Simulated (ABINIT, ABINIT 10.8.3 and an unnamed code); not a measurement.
# Do two plane-wave codes agree on SrGaSiH (P3m1)?

Aim: repeat a many-body step on SrGaSiH (P3m1) in a second program.

Method: LDA and many-body steps on it, plane waves, in ABINIT 10.8.3 and the unnamed code.

Report form: the programs' logs are mostly left out.

## (1) The starting structure

It takes space group P3m1 (No. 156, trigonal). The conventional cell has a = 4.188 Å, b = 4.188 Å, c = 5.003 Å, α = 90.00°, β = 90.00°, γ = 120.00°. Nearest to Sr lie 3 H at 2.47 Å and 3 Si at 3.28 Å and 3 Ga at 3.31 Å. Nearest to Ga lie 1 H at 1.77 Å and 3 Si at 2.47 Å. Si has 3 Ga at 2.47 Å and 3 Sr at 3.28 Å and 3 H at 3.33 Å nearest. H has 1 Ga at 1.77 Å and 3 Sr at 2.47 Å nearest. Farther neighbours are not listed.

The cell and positions come from the Crystallography Open Database and are kept as given unless a step says otherwise.

## (2) Empty states on the mesh, 3×3×2 mesh, 155 bands

This step: ABINIT 10.8.3; DFT, LDA, plane waves, norm-conserving pseudopotentials.

The sums over transitions need many empty states on a uniform mesh; this step solves for them.

run.abi reads:

```
acell 3*1.0 Angstrom
rprim 
  4.188100000006 -0.000000000001 0.000000000000
  -2.094050000002 3.627000993595 0.000000000000
  0.000000000000 0.000000000000 5.002500000000
ntypat 4
znucl 38 31 14 1
natom 4
typat 1 2 3 4
xred 
  0.000000000000 0.000000000000 0.000000000000
  0.666666666667 0.333333333333 0.549400000000
  0.333333333333 0.666666666667 0.444400000000
  0.666666666667 0.333333333333 0.903100000000
pp_dirpath "pseudos"
pseudos "Sr.upf, Ga.upf, Si.upf, H.upf"
ecut 45
ngkpt 3 3 2
nshiftk 1
shiftk 0 0 0
kptopt 1
chksymbreak 0
iscf -2
irdden 1
istwfk *1
nband 155
nbdbuf 14
tolwfr 1e-09
nstep 60
prtvol 0
indata_prefix "in"
outdata_prefix "out"
tmpdata_prefix "tmp"
```

Launch:

```bash
$ OMP_NUM_THREADS=1 mpirun -n 4 abinit run.abi > log
```

This step gave:

| Quantity | Value |
| --- | --- |
| gap | 0.6675 eV |
| k of the valence top | 0, 0, 0.5 |
| k of the conduction bottom | 0.3333, 0.3333, 0 |
| least direct gap | 0.8800 eV |
| k points computed | 6 |
| lowest point of the top converged band, above the valence top | 67.5327 eV |

On this mesh the gap is 0.667 eV.

The density comes from a self-consistent run that is not shown.

## (3) Screening, 3×3×2 mesh, 68 bands, screening to 114.3 eV

The RPA dielectric matrix is built and inverted for each q.

This step: RPA screening on LDA, plane waves, norm-conserving pseudopotentials.

run.abi: that of step 2 with these lines changed.

```diff
@@ -22,10 +22,11 @@
 chksymbreak 0
-iscf -2
-irdden 1
 istwfk *1
-nband 155
-nbdbuf 14
-tolwfr 1e-09
-nstep 60
-prtvol 0
+occopt 1
+irdwfk 1
+optdriver 3
+nband 68
+ecuteps 4.2
+inclvkb 2
+awtr 1
+symchi 1
 indata_prefix "in"
```

Numbers from this step:

| Quantity | Value |
| --- | --- |
| ε∞ with local fields, on this mesh, along the program's q direction | 41.36 |
| the same without local fields | 45.89 |
| plasma frequency | 25.56 eV |
| plane waves in the screening matrix | 225 |

Local fields lower ε∞ by 10 %. On a Γ-centred mesh this coarse the value itself is usually too large, while a short band sum pulls it down.

## (4) ABINIT, norm-conserving, Godby-Needs plasmon pole

The self-energy is evaluated for the states that the input lists, and the levels follow from it, in one-shot runs by the linearised quasiparticle equation.

This step: G0W0 on LDA, plane waves, norm-conserving pseudopotentials.

run.abi: that of step 3 with these lines changed.

```diff
@@ -25,8 +25,19 @@
 irdwfk 1
-optdriver 3
+optdriver 4
 nband 68
+gwcalctyp 0
+ecutsigx 45
+symsigma 1
+nkptgw 3
+kptgw 
+  0.0000000000 0.0000000000 0.5000000000
+  0.3333333333 0.3333333333 0.0000000000
+  0.0000000000 0.0000000000 0.0000000000
+bdgw 
+  16 21
+  17 20
+  17 21
 ecuteps 4.2
-inclvkb 2
-awtr 1
-symchi 1
+irdscr 1
+ppmodel 1
 indata_prefix "in"
```

Numbers from this step:

```
G0W0 gap on the points computed              : 1.299 eV
starting gap on the mesh                     : 0.6675 eV
k of the valence top                         : 0, 0, 0.5
k of the conduction bottom                   : 0.3333, 0.3333, 0
Z at the valence top                         : 0.775
Z at the conduction bottom                   : 0.793
least direct G0W0 gap on the computed points : 1.731 eV
```

The gap on the mesh goes from 0.67 eV to 1.30 eV, a correction of +0.63 eV.

## (5) the unnamed code, norm-conserving, Godby-Needs plasmon pole

This step: unnamed code; G0W0 on LDA, plane waves, norm-conserving pseudopotentials.

G0W0 replaces the xc potential by the self-energy, built once from these orbitals. Only a window of levels is corrected, while the sums run over the empty bands that the input names.

input.yaml reads:

```yaml
crystal:
  lattice:
    - [4.1881, 0.0, 0.0]
    - [-2.09405, 3.6270009936, 0.0]
    - [0.0, 0.0, 5.0025]
  atoms:
    - { symbol: Sr, position: [0.0, 0.0, 0.0] }
    - { symbol: Ga, position: [0.6666666667, 0.3333333333, 0.5494] }
    - { symbol: Si, position: [0.3333333333, 0.6666666667, 0.4444] }
    - { symbol: H, position: [0.6666666667, 0.3333333333, 0.9031] }
kpoints:
  mp_grid: { grid: [3, 3, 2] }
hamiltonian:
  xc: lda
  pseudopotentials: { kind: nc, accuracy: stringent }
scf:
  occupations: { method: fixed }
gw:
  n_empty_bands: 50
  ecut_chi: 114.29
  qp_bands: [v2, c2]
  qp_kpoints:
    - [0.0, 0.0, 0.5]
    - [0.3333333333333, 0.3333333333333, 0.0]
    - [0.0, 0.0, 0.0]
  screening: { model: godby_needs }
  pair_densities: pseudo
  plasmon_pole_fit_frequency: 25.5583
basis:
  ecutwfc: 1224.51
```

Launch:

```bash
$ dft run input.yaml --threads 4 --pin off --max-ram 7372MiB --backend cpu --events-out ev --progress --plain --runs-dir out
```

Elapsed: 8.4 s, on 4 threads; peak memory 0.69 GiB; 31 s of CPU time.

Numbers from this step:

```
G0W0 gap on the points computed : 1.275 eV
starting gap on the mesh        : 0.6628 eV
Z at the valence top            : 0.7682
Z at the conduction bottom      : 0.7883
k of the valence top            : 0, 0, -0.5
k of the conduction bottom      : 0.3333, 0.3333, 0
gap by the linearised equation  : 1.277 eV
```

Against G0W0 in ABINIT (3×3×2 mesh, 68 bands, screening to 114.3 eV, Godby-Needs plasmon pole), the gap moves by −0.024 eV.

## (6) the unnamed code, PAW, contour deformation

This step: G0W0 on LDA, plane waves, PAW.

input.yaml: that of step 5 with these lines changed.

```diff
@@ -14,3 +14,2 @@
   xc: lda
-  pseudopotentials: { kind: nc, accuracy: stringent }
 scf:
@@ -25,6 +24,2 @@
     - [0.0, 0.0, 0.0]
-  screening: { model: godby_needs }
-  pair_densities: pseudo
-  plasmon_pole_fit_frequency: 25.5583
-basis:
-  ecutwfc: 1224.51
+  screening: { model: contour_deformation }
```

Wall time 3.2 s (4 threads); peak memory 0.38 GiB; 11 s of CPU time.

Numbers from this step:

- G0W0 gap on the points computed: 1.151 eV
- starting gap on the mesh: 0.6614 eV
- Z at the valence top: 0.7363
- Z at the conduction bottom: 0.7571
- k of the valence top: 0, 0, -0.5
- k of the conduction bottom: 0.3333, 0.3333, 0
- gap by the linearised equation: 1.158 eV

Against G0W0 in ABINIT (3×3×2 mesh, 68 bands, screening to 114.3 eV, Godby-Needs plasmon pole), the gap moves by −0.148 eV.

## (7) the unnamed code, norm-conserving, contour deformation

This step: G0W0 on LDA, plane waves, norm-conserving pseudopotentials.

input.yaml: that of step 6 with these lines changed.

```diff
@@ -14,2 +14,3 @@
   xc: lda
+  pseudopotentials: { kind: nc, accuracy: stringent }
 scf:
@@ -25 +26,4 @@
   screening: { model: contour_deformation }
+  pair_densities: pseudo
+basis:
+  ecutwfc: 1224.51
```

Wall time 8.1 s (4 threads); peak memory 0.7 GiB; 31 s of CPU time.

This step gave:

```yaml
g0w0_gap_on_the_points_computed: 1.251 eV
starting_gap_on_the_mesh: 0.6628 eV
k_of_the_valence_top: 0, 0, -0.5
k_of_the_conduction_bottom: 0.3333, 0.3333, 0
gap_by_the_linearised_equation: 1.257 eV
```

Against G0W0 in the unnamed code (3×3×2 mesh, 64 bands, screening to 114.29 eV, contour deformation), the gap moves by +0.100 eV.

## (8) Side by side

Times are wall times on the hardware named with each run, good to a factor of about two.

| run | mesh | bands | screening cutoff (eV) | DFT gap (eV) | gap on the mesh (eV) | direct (eV) | ε∞ used | time |
| --- | --- | --- | --- | --- | --- | --- | --- | --- |
| ABINIT, norm-conserving, Godby-Needs plasmon pole | 3×3×2 | 68 | 114.3 | 0.667 | 1.299 | 1.731 | 41.36 | - |
| unnamed code, norm-conserving, Godby-Needs plasmon pole | 3×3×2 | 68 | 114.29 | 0.663 | 1.275 | - | 45.53 | 8.4 s |
| unnamed code, PAW, contour deformation | 3×3×2 | 64 | 114.29 | 0.661 | 1.151 | - | 45.08 | 3.2 s |
| unnamed code, norm-conserving, contour deformation | 3×3×2 | 68 | 114.29 | 0.663 | 1.251 | - | 45.53 | 8.1 s |

## (9) What came out

```yaml
abinit_norm_conserving_godby_needs_plasmon_pole: 1.299 eV
dft_norm_conserving_godby_needs_plasmon_pole: 1.275 eV
dft_paw_contour_deformation: 1.151 eV
dft_norm_conserving_contour_deformation: 1.251 eV
known_limits: not at the basis limit; mesh may overstate the screening; no spin-orbit coupling; coarse k mesh
```

unnamed code, norm-conserving, Godby-Needs plasmon pole lies −0.024 eV from ABINIT, norm-conserving, Godby-Needs plasmon pole; the starts differ by −0.005 eV and the shifts by −0.019 eV. The unnamed code, PAW, contour deformation lies −0.148 eV from ABINIT, norm-conserving, Godby-Needs plasmon pole; the starts differ by −0.006 eV and the shifts by −0.142 eV. The unnamed code solves the quasiparticle equation for its root while ABINIT linearises it; linearised, the unnamed code gives 1.158 eV, −0.141 eV from ABINIT. The unnamed code, norm-conserving, contour deformation lies −0.048 eV from ABINIT, norm-conserving, Godby-Needs plasmon pole; the starts differ by −0.005 eV and the shifts by −0.044 eV. The unnamed code solves the quasiparticle equation for its root while ABINIT linearises it; linearised, the unnamed code gives 1.256 eV, −0.043 eV from ABINIT. Rows with PAW differ in potentials and in the treatment of core-valence exchange; only pairs with norm-conserving files and the same frequency model test the programs themselves. The unnamed code builds its density on the GW mesh itself and its time holds the whole chain; ABINIT read a density from a denser mesh. Bands and cutoff are finite, so the gap is not at the basis limit. The miss can reach some tenths of an eV and take either sign; the mesh is an error of its own. In the G0W0 runs levels were corrected at 3 k points alone, so a gap called «on the mesh» is the least over those, and an edge elsewhere would be missed. A denser mesh or path gives a starting gap of 0.32 eV: the GW mesh misses a band edge, so its gaps are not the fundamental one. The 3×3×2 mesh is coarse for this cell (its supercell is 10 Å along the shortest edge). The RPA ε∞ on it, from the LDA start, is 18.52 and 59.04; such meshes misread the long-range screening, most where the gap is narrow. The RPA ε∞ on this mesh reaches over 25; with a narrow direct gap a coarse mesh can overstate it, and the correction is then too small. The many-body steps are scalar-relativistic: spin-orbit coupling is not in them.

[Paths, hosts, dates, memory and timing lines, banners, echoed tables and standing remarks are left out of the program output.]

[Logs are printed without paths, hosts, clocks, repeated set-up lines and the standing remarks that a program may print on its own settings, such as how far it seeks lower states.]

[Runs of the session that timed out or met a known fault of the program may be left out.]

[Hosts, paths, dates, database ids (printed as entryN), source tags and the programs' standing remarks are cut or masked in the printed files.]

[G0W0 gaps are taken among the corrected bands and points alone; a level outside them can change the order at an edge.]

[Where the unnamed code stands beside ABINIT at settings called matched, ABINIT's density can come from a denser mesh and the files from another edition; pairs whose starting gaps differed by over 0.03 eV were left out, so agreement reads better than it is.]
